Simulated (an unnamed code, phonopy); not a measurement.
```
SnO2 (Cassiterite, P4_2/mnm): a volume series of phonon spectra
1.0
     4.72019    0.00000    0.00000
     0.00000    4.72019    0.00000
     0.00000    0.00000    3.18877
Sn O
2 4
Direct
  0.00000 0.00000 0.00000
  0.50000 0.50000 0.50000
  0.30607 0.30607 0.00000
  0.19393 0.80607 0.50000
  0.69393 0.69393 0.00000
  0.80607 0.19393 0.50000
# method: DFT LDA, scalar-relativistic, plane waves, PAW; PAW set soft_1
# program: the unnamed code and phonopy 4.10.0
# settings of one run: cutoff 420 eV, 6×6×8 k-mesh, fixed occupations, search for lower states off, 2×2×4 q-mesh, PAW set soft 1
# cost: 14 runs, 99 s in all on 1 × NVIDIA GB200 with 18 threads of Arm Neoverse V2, shared host (the runs of this entry)
# notes: The program’s warnings: field response mesh resolution and phonon interpolation lacks quadrupole term.
# volume expansion coefficient at 300 K: 10.44 1e-6/K
# isothermal bulk modulus at 300 K: 194.1 GPa
# C_P at 300 K: 18.73 J/mol-atom/K
# Grüneisen parameter at 300 K: 0.779
# mean mode Grüneisen parameter at 300 K: 0.737
```

```
MoS2 (P6_3/mmc): phonons against volume
1.0
     3.14152    0.00000    0.00000
    -1.57076    2.72064    0.00000
     0.00000    0.00000   12.57912
Mo S
2 4
Direct
  0.33333 0.66667 0.25000
  0.66667 0.33333 0.75000
  0.33333 0.66667 0.62606
  0.66667 0.33333 0.12606
  0.33333 0.66667 0.87394
  0.66667 0.33333 0.37394
# method: DFT PBEsol, scalar-relativistic, plane waves, PAW; PAW set soft_1
# program: the unnamed code and phonopy 4.10.0
# settings of one run: cutoff 420 eV, 12×12×4 k-mesh, fixed occupations, search for lower states off, 3×3×1 q-mesh, PAW set soft 1
# cost: 14 runs, 2.1 min in all on 1 × NVIDIA GB200 with 18 threads of Arm Neoverse V2, shared host (the runs of this entry)
# notes: The database entry behind the starting cell differs from later determinations by our own check (about 0.3 % long). The program’s warnings: phonon interpolation lacks quadrupole term.
# volume expansion coefficient at 300 K: 26.33 1e-6/K
# isothermal bulk modulus at 300 K: 17.6 GPa
# C_P at 300 K: 20.94 J/mol-atom/K
# Grüneisen parameter at 300 K: 0.242
# mean mode Grüneisen parameter at 300 K: 0.285
```

```
MoS2 (P6_3/mmc): phonons against volume
1.0
     3.12228    0.00000    0.00000
    -1.56114    2.70398    0.00000
     0.00000    0.00000   12.07691
Mo S
2 4
Direct
  0.33333 0.66667 0.25000
  0.66667 0.33333 0.75000
  0.33333 0.66667 0.62131
  0.66667 0.33333 0.12131
  0.33333 0.66667 0.87869
  0.66667 0.33333 0.37869
# method: DFT LDA, scalar-relativistic, plane waves, PAW; PAW set soft_1
# program: the unnamed code and phonopy 4.10.0
# settings of one run: cutoff 420 eV, 12×12×4 k-mesh, fixed occupations, search for lower states off, 3×3×1 q-mesh, PAW set soft 1
# cost: 14 runs, 2 min in all on 1 × NVIDIA GB200 with 18 threads of Arm Neoverse V2, shared host (the runs of this entry)
# notes: The database entry behind the starting cell differs from later determinations by our own check (about 0.3 % long). The program’s warnings: phonon interpolation lacks quadrupole term.
# volume expansion coefficient at 300 K: 21.53 1e-6/K
# isothermal bulk modulus at 300 K: 41.01 GPa
# C_P at 300 K: 20.87 J/mol-atom/K
# Grüneisen parameter at 300 K: 0.438
# mean mode Grüneisen parameter at 300 K: 0.472
```

[Logs are printed without paths, hosts, clocks, repeated set-up lines and the standing remarks that a program may print on its own settings, such as how far it seeks lower states.]

[Hosts, paths, dates, database ids (printed as entryN), source tags and the programs' standing remarks are cut or masked in the printed files.]

[A step with changed settings may run another functional than the one named; its input shows which.]
